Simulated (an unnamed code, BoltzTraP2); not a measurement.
# Band extrema and thermoelectric coefficients of CaAlSiH

Aim: where do the bands of CaAlSiH have their extrema, how heavy are electrons and holes, and what Seebeck coefficient follows?

Calculated with the unnamed code; DFT LDA, scalar-relativistic, plane waves, PAW.

This is a report of a sequence of runs, with most program output left out.

### 1. The starting structure

It takes space group P3m1 (No. 156, trigonal). The conventional cell has a = 4.143 Å, b = 4.143 Å, c = 4.698 Å, α = 90.00°, β = 90.00°, γ = 120.00°. Nearest to Ca lie 3 H at 2.42 Å and 3 Si at 3.14 Å. Nearest to Al lie 1 H at 1.75 Å and 3 Si at 2.45 Å. Nearest to Si lie 3 Al at 2.45 Å and 3 Ca at 3.14 Å. Nearest to H lie 1 Al at 1.75 Å and 3 Ca at 2.42 Å. Farther neighbours are not listed.

### 2. A first look on a coarse mesh

A cheap first run: it tells metal from semiconductor and sets the mesh and the occupations of what follows.

input.yaml reads:

```yaml
crystal:
  lattice:
    - [4.14328, 0.0, 0.0]
    - [-2.07164, 3.588186, 0.0]
    - [0.0, 0.0, 4.698226]
  atoms:
    - { symbol: Ca, position: [0.0, 0.0, 0.999921] }
    - { symbol: Al, position: [0.666667, 0.333333, 0.457112] }
    - { symbol: Si, position: [0.333333, 0.666667, 0.565892] }
    - { symbol: H, position: [0.666667, 0.333333, 0.083775] }
kpoints:
  mp_grid: { grid: [6, 6, 4] }
hamiltonian:
  xc: lda
scf:
  occupations: { method: gaussian, width: 0.1 }
output:
  forces: true
  stress: true
  eigenvalues: true
```

Started as:

```console
$ dft run input.yaml --threads 2 --pin off --max-ram 5120MiB --backend cpu --events-out ev --progress --plain --runs-dir out
```

The job ended after 1.1 s (2 threads of Arm Neoverse V2, shared host; peak memory 0.31 GiB).

A gap read on the k-mesh alone can miss the band edges.

This step gave:

```yaml
free_energy: -2911.5069 eV
energy_at_zero_smearing: -2911.5068 eV
pressure: -3.666 GPa
energy_per_atom: -727.8767 eV
volume_per_atom: 17.46 Å³
vbm_k: 0, 0, -0.5
cbm_k: 0, -0.5, 0
gap_on_the_ground_state_mesh: 0.2608 eV
direct_gap_on_the_ground_state_mesh: 1.204 eV
```

The cell starts stretched (-3.7 GPa), and the mesh shows a gap of 0.26 eV.

### 3. Relaxing the structure

Band edges move by tens of meV for each per cent of volume, so cell and ions are relaxed before anything is read from the bands.

input.yaml, the sections that differ from step 2:

```yaml
kpoints:
  mp_grid: { grid: [12, 12, 8] }
scf:
  occupations: { method: gaussian, width: 0.01 }
output:
  forces: true
  stress: true
  eigenvalues: true
  write_density: true
  write_potential: true
  elf: true
  volumetric_format: npy
relax:
  adjacent_minimum: "off"
  f_tol: 0.005
  max_steps: 80
  cell: { stress_tol: 0.05 }
# crystal, hamiltonian: as in step 2
```

The job ended after 46 s (2 threads; peak memory 0.47 GiB).

The steps of the relaxation:

```tsv
step	energy less that of the first step (eV)	largest force component (eV/Å)	pressure (GPa)	volume (Å³)
1	0.0000	0.0412	-3.66	69.85
2	-0.0460	0.2867	0.98	63.97
3	-0.0572	0.2147	-0.14	64.96
4	-0.0616	0.0840	-0.26	64.90
5	-0.0630	0.0317	-0.01	64.67
6	-0.0631	0.0252	-0.05	64.65
7	-0.0632	0.0005	0.00	64.61
8*	-0.0620	0.0005	-0.02	64.61
```

Relaxation steps marked * repeat the geometry before them on a plane-wave basis chosen anew for their cell, so energy and pressure can jump there.

The run keeps the 6 symmetry operations that it works with, so distortions that break them were not tested.

```tsv
conventional cell, symmetrised	before	after	change
a (Å)	4.143	4.090	-1.3 %
b (Å)	4.143	4.090	-1.3 %
c (Å)	4.698	4.460	-5.1 %
volume (Å³/atom)	17.46	16.15	-7.5 %
```

The atoms that moved most (Å, as changes of fractional coordinates times the final cell):

```tsv
atom	dx	dy	dz	length
H4	0.000	0.000	-0.063	0.063
Ca1	0.000	0.000	0.032	0.032
Al2	0.000	0.000	0.031	0.031
```

The relaxed structure:

```xyz
4
Lattice="4.0897 0.0000 0.0000 -2.0448 3.5418 0.0000 0.0000 0.0000 4.4604" Properties=species:S:1:pos:R:3 pbc="T T T"
Ca    0.0000    0.0000    4.4917
Al    2.0448    1.1806    2.0700
Si    0.0000    2.3612    2.5242
H     2.0448    1.1806    0.3109
```

Numbers from this step:

| Property | Result |
| --- | --- |
| free energy | -2911.5766 eV |
| pressure | -0.02306 GPa |
| energy per atom | -727.8941 eV |
| volume per atom | 16.15 Å³ |
| CBM k | 0, 0.4167, 0.25 |
| gap on the ground-state mesh | 0.1284 eV |
| direct gap on the ground-state mesh | 0.9818 eV |

ELF in the ac plane at fractional y = 0.333, with atoms of Al and H within 0.2 Å of it. It is the smooth field of the valence electrons, not physical close to the nuclei.

Ten even steps from '0' (0.40 × 1e-1) to '9' (9.99 × 1e-1), each cell a mean:
```
00000015898620
00000012454310
22222211111112
44444433222234
66666654322456
76666775101467
76667774000267
76667762010067
66666752000056
55555542111245
33233334676533
10000136999842
00000048999951
00000048999961
00000038999950
```
Columns run along a (4.1 Å), rows up along c (4.5 Å). Atoms in or near the plane, at fractional coordinates: Al at (0.67, 0.46), H at (0.67, 0.07).

Electrostatic potential energy in the ac plane at fractional y = 0.333, with atoms of Al and H within 0.2 Å of it. With pseudopotentials it is smooth inside the atoms' cores, unlike the true potential.

Ten even steps from '_' (-12 eV) to '@' (9 eV), each cell a mean:
```
%%%%####%%@@@@@@@@%%%%@@@@@@
@@%%%%%%%%@@@@@@@@@@@@@@@@@@
@@@@%%@@@@@@@@@@@@@@@@@@@@@@
@@@@@@@@@@@@@@@@%%%%%%@@@@@@
@@@@%%%%@@@@%%##++====**%%@@
@@%%%%%%@@%%##--..____::**%%
%%%%%%%%%%%%==..::==::__--##
%%%%%%%%%%%%--__==##++..::**
@@@@@@@@@@%%==__--**==__--##
@@@@@@@@@@%%**::__......++%%
@@@@@@@@@@@@%%**--::::==##%%
@@@@@@@@@@@@@@%%##****%%@@@@
@@%%%%%%%%@@@@@@++::==%%@@@@
%%%%####%%@@@@%%::__..**@@@@
%%######%%%%@@@@==__::%%@@@@
```
Columns run along a (4.1 Å; values clipped at the 3rd and 97th percentile), rows up along c (4.5 Å). Atoms in or near the plane, at fractional coordinates: Al at (0.67, 0.46), H at (0.67, 0.07).

Valence density in the ac plane at fractional y = 0.333, with atoms of Al and H within 0.2 Å of it. It is the smooth field of the valence electrons, not physical close to the nuclei.

Values in e/Å³, 15 rows by 14 columns, each cell a mean:
```
0.1 0.1 0.1 0.1 0.1 0.1 0.1 0.2 0.3 0.3 0.3 0.2 0.1 0.1
0.1 0.1 0.1 0.1 0.1 0.1 0.1 0.1 0.1 0.2 0.1 0.1 0.1 0.1
0.1 0.1 0.1 0.1 0.1 0.1 0.1 0.1 0.1 0.1 0.1 0.1 0.1 0.1
0.1 0.2 0.2 0.2 0.1 0.1 0.1 0.1 0.1 0.1 0.1 0.1 0.1 0.1
0.2 0.2 0.2 0.2 0.2 0.2 0.2 0.2 0.2 0.1 0.2 0.2 0.2 0.2
0.2 0.2 0.2 0.2 0.2 0.2 0.2 0.2 0.2 0.1 0.1 0.2 0.2 0.2
0.3 0.2 0.2 0.2 0.2 0.3 0.3 0.2 0.1 0.1 0.1 0.2 0.3 0.3
0.2 0.2 0.2 0.2 0.2 0.3 0.3 0.2 0.1 0.1 0.1 0.1 0.2 0.3
0.2 0.2 0.2 0.2 0.2 0.2 0.2 0.2 0.1 0.1 0.1 0.1 0.2 0.2
0.2 0.1 0.1 0.1 0.2 0.2 0.2 0.2 0.2 0.1 0.2 0.2 0.2 0.2
0.1 0.1 0.1 0.1 0.1 0.1 0.2 0.2 0.3 0.3 0.3 0.2 0.2 0.1
0.1 0.1 0.1 0.1 0.1 0.1 0.2 0.2 0.4 0.5 0.4 0.3 0.2 0.1
0.1 0.1 0.1 0.1 0.1 0.1 0.2 0.3 0.6 0.9 0.7 0.4 0.2 0.1
0.1 0.1 0.1 0.1 0.1 0.1 0.2 0.3 0.8 1.5 1.0 0.5 0.2 0.1
0.1 0.1 0.1 0.1 0.1 0.1 0.1 0.2 0.6 1.0 0.7 0.4 0.2 0.1
```
Columns run along a (4.1 Å), rows up along c (4.5 Å). Atoms in or near the plane, at fractional coordinates: Al at (0.67, 0.46), H at (0.67, 0.07).

### 4. Tight relaxation

The runs that follow take small differences, which need a base closer to rest than an ordinary relaxation gives.

input.yaml reads:

```yaml
crystal:
  lattice:
    - [4.0896651264, 0.0, 0.0]
    - [-2.0448325632, 3.5417538925, 0.0]
    - [0.0, 0.0, 4.4604125681]
  atoms:
    - { symbol: Ca, position: [0.0, 0.0, 1.007003658] }
    - { symbol: Al, position: [0.6666666667, 0.3333333333, 0.464074673] }
    - { symbol: Si, position: [0.3333333333, 0.6666666667, 0.565910763] }
    - { symbol: H, position: [0.6666666667, 0.3333333333, 0.069710906] }
kpoints:
  mp_grid: { grid: [12, 12, 8] }
hamiltonian:
  xc: lda
scf:
  occupations: { method: gaussian, width: 0.01 }
output:
  forces: true
  stress: true
  eigenvalues: true
relax:
  adjacent_minimum: "off"
  f_tol: 0.001
  max_steps: 60
  cell: { stress_tol: 0.01 }
```

It took 24 s on 2 threads; peak memory 0.44 GiB.

Little changed from the start: no atom moved by 0.005 Å and no cell edge by 0.1 %.

Numbers from this step:

```
pressure                            : -0.001457 GPa
volume per atom                     : 16.14 Å³
gap on the ground-state mesh        : 0.1262 eV
direct gap on the ground-state mesh : 0.9775 eV
```

Between step 3 and this run (other force threshold) the value for the gap on the ground-state mesh moves from 0.128 eV to 0.126 eV.

### 5. Bands over the whole zone

Transport needs the bands over the whole zone. They are solved at fixed density on 18×18×12 points, with empty bands.

input.yaml reads:

```yaml
crystal:
  lattice:
    - [4.0897216077, 0.0, 0.0]
    - [-2.0448608039, 3.5418028067, 0.0]
    - [0.0, 0.0, 4.4577350886]
  atoms:
    - { symbol: Ca, position: [0.0, 0.0, 1.0070628392] }
    - { symbol: Al, position: [0.6666666667, 0.3333333333, 0.4641562028] }
    - { symbol: Si, position: [0.3333333333, 0.6666666667, 0.5659085718] }
    - { symbol: H, position: [0.6666666667, 0.3333333333, 0.0695723862] }
kpoints:
  mp_grid: { grid: [12, 12, 8] }
  band_path:
    path:
      - [[0.0, 0.0, 0.0], [0.5, 0.0, 0.0], [0.33333333, 0.33333333, 0.0], [0.0, 0.0, 0.0], [0.0, 0.0, 0.5], [0.5, 0.0, 0.5], [0.33333333, 0.33333333, 0.5], [0.0, 0.0, 0.5]]
      - [[0.5, 0.0, 0.5], [0.5, 0.0, 0.0]]
      - [[0.33333333, 0.33333333, 0.5], [0.33333333, 0.33333333, 0.0]]
    npoints: 8
hamiltonian:
  xc: lda
scf:
  occupations: { method: gaussian, width: 0.01 }
  n_extra_bands: 10
output:
  eigenvalues: true
  boltztrap: { nscf_kmesh: [18, 18, 12] }
checkpoint:
  read: start.run
  write: ck
  compress: false
  write_wavefunctions: false
  write_every: 100000
```

Run time: 21 s. Hardware: 2 threads; peak memory 0.46 GiB; 42 s of CPU time.

The electronic bands at the labelled points (eV, zero at the Fermi level of the run; v1 is the highest filled band, c1 the lowest empty one):

```tsv
point	v4	v3	v2	v1	c1	c2	c3	c4
Γ	-4.66	-2.08	-1.42	-1.42	1.11	2.21	2.21	3.20
halfway	-5.39	-2.97	-1.94	-1.76	0.60	2.43	2.54	2.91
M	-7.28	-3.42	-2.32	-1.24	0.11	1.81	2.28	2.35
halfway	-7.23	-4.03	-2.64	-1.09	0.51	1.63	2.76	3.31
K	-7.35	-4.67	-2.66	-1.02	0.33	2.18	2.73	4.26
halfway	-5.61	-3.10	-2.52	-1.61	1.58	1.78	1.84	3.20
Γ	-4.66	-2.08	-1.42	-1.42	1.11	2.21	2.21	3.20
halfway	-5.94	-1.17	-1.17	-0.98	1.31	1.31	1.68	2.70
A	-7.00	-0.84	-0.84	-0.06	0.92	0.92	1.78	1.78
halfway	-6.46	-3.71	-1.97	-1.60	0.94	2.22	2.77	3.10
L	-6.31	-5.25	-2.55	-2.55	0.74	2.65	3.71	4.06
halfway	-6.37	-5.17	-3.36	-2.41	1.79	2.11	3.71	4.13
H	-6.55	-5.08	-3.93	-2.28	1.18	3.44	3.86	4.04
halfway	-6.32	-4.01	-2.63	-1.76	1.77	2.45	2.66	2.90
A	-7.00	-0.84	-0.84	-0.06	0.92	0.92	1.78	1.78
jump to L	-6.31	-5.25	-2.55	-2.55	0.74	2.65	3.71	4.06
halfway	-6.92	-4.29	-2.44	-1.84	0.08	2.51	2.76	3.80
M	-7.28	-3.42	-2.32	-1.24	0.11	1.81	2.28	2.35
jump to H	-6.55	-5.08	-3.93	-2.28	1.18	3.44	3.86	4.04
halfway	-7.06	-4.34	-3.97	-1.76	2.18	2.31	3.18	3.20
K	-7.35	-4.67	-2.66	-1.02	0.33	2.18	2.73	4.26
```

The path shows an indirect gap of 0.11 eV (valence top at A, conduction bottom between L and M). The least direct gap is 0.98 eV.

### 6. Search between mesh points

An extremum need not lie on a mesh point. Small steps around each candidate give slope and curvature, and a Newton step moves towards the true extremum.

input.yaml, the sections that differ from step 5:

```yaml
kpoints:
  mp_grid: { grid: [12, 12, 8] }
output:
  eigenvalues: true
  eigenstates:
    kpoints:
      - [0.0, 0.444444444, 0.166666667]
      - [0.032075015, 0.428406937, 0.166666667]
      - [0.0, 0.472222222, 0.166666667]
      - [0.0, 0.444444444, 0.201627951]
      - [0.022680461, 0.452746069, 0.166666667]
      - [0.022680461, 0.413462359, 0.166666667]
      - [0.022680461, 0.433104214, 0.191388028]
      - [0.022680461, 0.433104214, 0.141945305]
      - [0.0, 0.464086299, 0.191388028]
      - [0.0, 0.464086299, 0.141945305]
      - [-0.032075015, 0.460481952, 0.166666667]
      - [0.0, 0.416666667, 0.166666667]
      - [0.0, 0.444444444, 0.131705382]
      - [-0.022680461, 0.43614282, 0.166666667]
      - [-0.022680461, 0.47542653, 0.166666667]
      - [-0.022680461, 0.455784675, 0.141945305]
      - [-0.022680461, 0.455784675, 0.191388028]
      - [0.0, 0.424802589, 0.141945305]
      - [0.0, 0.424802589, 0.191388028]
# crystal, hamiltonian, scf, checkpoint: as in step 5
```

It took 6.7 s on 2 threads; peak memory 0.44 GiB; 13 s of CPU time.

### 7. Locating the extrema

input.yaml, the sections that differ from step 6:

```yaml
output:
  eigenvalues: true
  eigenstates:
    kpoints:
      - [0.0, 0.453153721, 0.211467818]
      - [0.010691672, 0.447807885, 0.211467818]
      - [0.0, 0.46241298, 0.211467818]
      - [0.0, 0.453153721, 0.22312158]
      - [0.007560154, 0.455920929, 0.211467818]
      - [0.007560154, 0.442826359, 0.211467818]
      - [0.007560154, 0.449373644, 0.219708272]
      - [0.007560154, 0.449373644, 0.203227365]
      - [0.0, 0.459701006, 0.219708272]
      - [0.0, 0.459701006, 0.203227365]
      - [-0.010691672, 0.458499557, 0.211467818]
      - [0.0, 0.443894462, 0.211467818]
      - [0.0, 0.453153721, 0.199814057]
      - [-0.007560154, 0.450386513, 0.211467818]
      - [-0.007560154, 0.463481083, 0.211467818]
      - [-0.007560154, 0.456933798, 0.203227365]
      - [-0.007560154, 0.456933798, 0.219708272]
      - [0.0, 0.446606436, 0.203227365]
      - [0.0, 0.446606436, 0.219708272]
# crystal, kpoints, hamiltonian, scf, checkpoint: as in step 6
```

Wall time 6.7 s (2 threads); peak memory 0.44 GiB; 13 s of CPU time.

### 8. Curvature at the band edges

Central differences along 13 directions give the curvature at each extremum. Two step lengths are used, which the caption names.

input.yaml, the sections that differ from step 7:

```yaml
output:
  eigenvalues: true
  eigenstates:
    kpoints:
      - [0.0, 0.455024758, 0.202554042]
      - [0.005207195, 0.452421161, 0.202554042]
      - [0.0, 0.459534322, 0.202554042]
      - [0.0, 0.455024758, 0.208229807]
      - [0.003682043, 0.45637248, 0.202554042]
      - [0.003682043, 0.449994994, 0.202554042]
      - [0.003682043, 0.453183737, 0.206567414]
      - [0.003682043, 0.453183737, 0.198540671]
      [... 204 more points cut here ...]
# crystal, kpoints, hamiltonian, scf, checkpoint: as in step 7
```

Wall time 14 s (2 threads); peak memory 0.44 GiB; 28 s of CPU time.

Numbers from this step:

```
gap                             : 0.0614 eV
least direct gap at the extrema : 0.9775 eV
```

Principal masses from central differences at 0.008 and 0.03 1/Å; none where several bands meet, where no mass tensor could be fitted or where the gap at the point is too small for a parabola. Band extrema:

```tsv
band	point	k1	k2	k3	valleys in the zone	degeneracy	E - E_VBM (eV)	direct gap there (eV)	m1 (m_e)	m2 (m_e)	m3 (m_e)	DOS mass of one valley (m_e)	conductivity mass (m_e)	non-parabolicity (1/eV)
conduction	(0,0.46,0.2)	0	0.455	0.2026	6	1	0.0614	1.536	0.122	0.438	0.527	0.305	0.243	-
conduction	M	0	-0.5	0	3	1	0.1731	1.347	0.231	0.525	4.47	0.816	0.465	-
conduction	K	0.3333	0.3333	0	2	1	0.3876	1.345	0.169	0.664	0.665	0.421	0.336	-
valence	A	0	0	-0.5	1	1	0	0.9775	0.18	0.18	0.359	0.227	0.216	-
```

Cartesian directions of the cell. Directional masses, by row:

```tsv
band	point	branch from the edge	offset from the edge (eV)	m along 100 (m_e)	m along 010 (m_e)	m along 001 (m_e)	m along 110 (m_e)	m along 101 (m_e)	m along 011 (m_e)	m along 111 (m_e)
conduction	(0,0.46,0.2)	1	0	0.122	0.508	0.453	0.197	0.193	0.446	0.237
conduction	M	1	0	0.232	0.842	1.11	0.363	0.379	0.524	0.37
conduction	K	1	0	0.664	0.665	0.169	0.664	0.269	0.27	0.336
valence	A	1	0	0.18	0.18	0.359	0.18	0.24	0.24	0.216
```

The refined gap is 0.061 eV, 65 meV under the value on the ground-state mesh, which misses an extremum.

(Part 1 of 2 ends here.)

[Launcher and loader lines and one remark on files are left out of these logs.]

[Logs are printed without paths, hosts, clocks, repeated set-up lines and the standing remarks that a program may print on its own settings, such as how far it seeks lower states.]

[Hosts, paths, dates, database ids (printed as entryN), source tags and the programs' standing remarks are cut or masked in the printed files.]
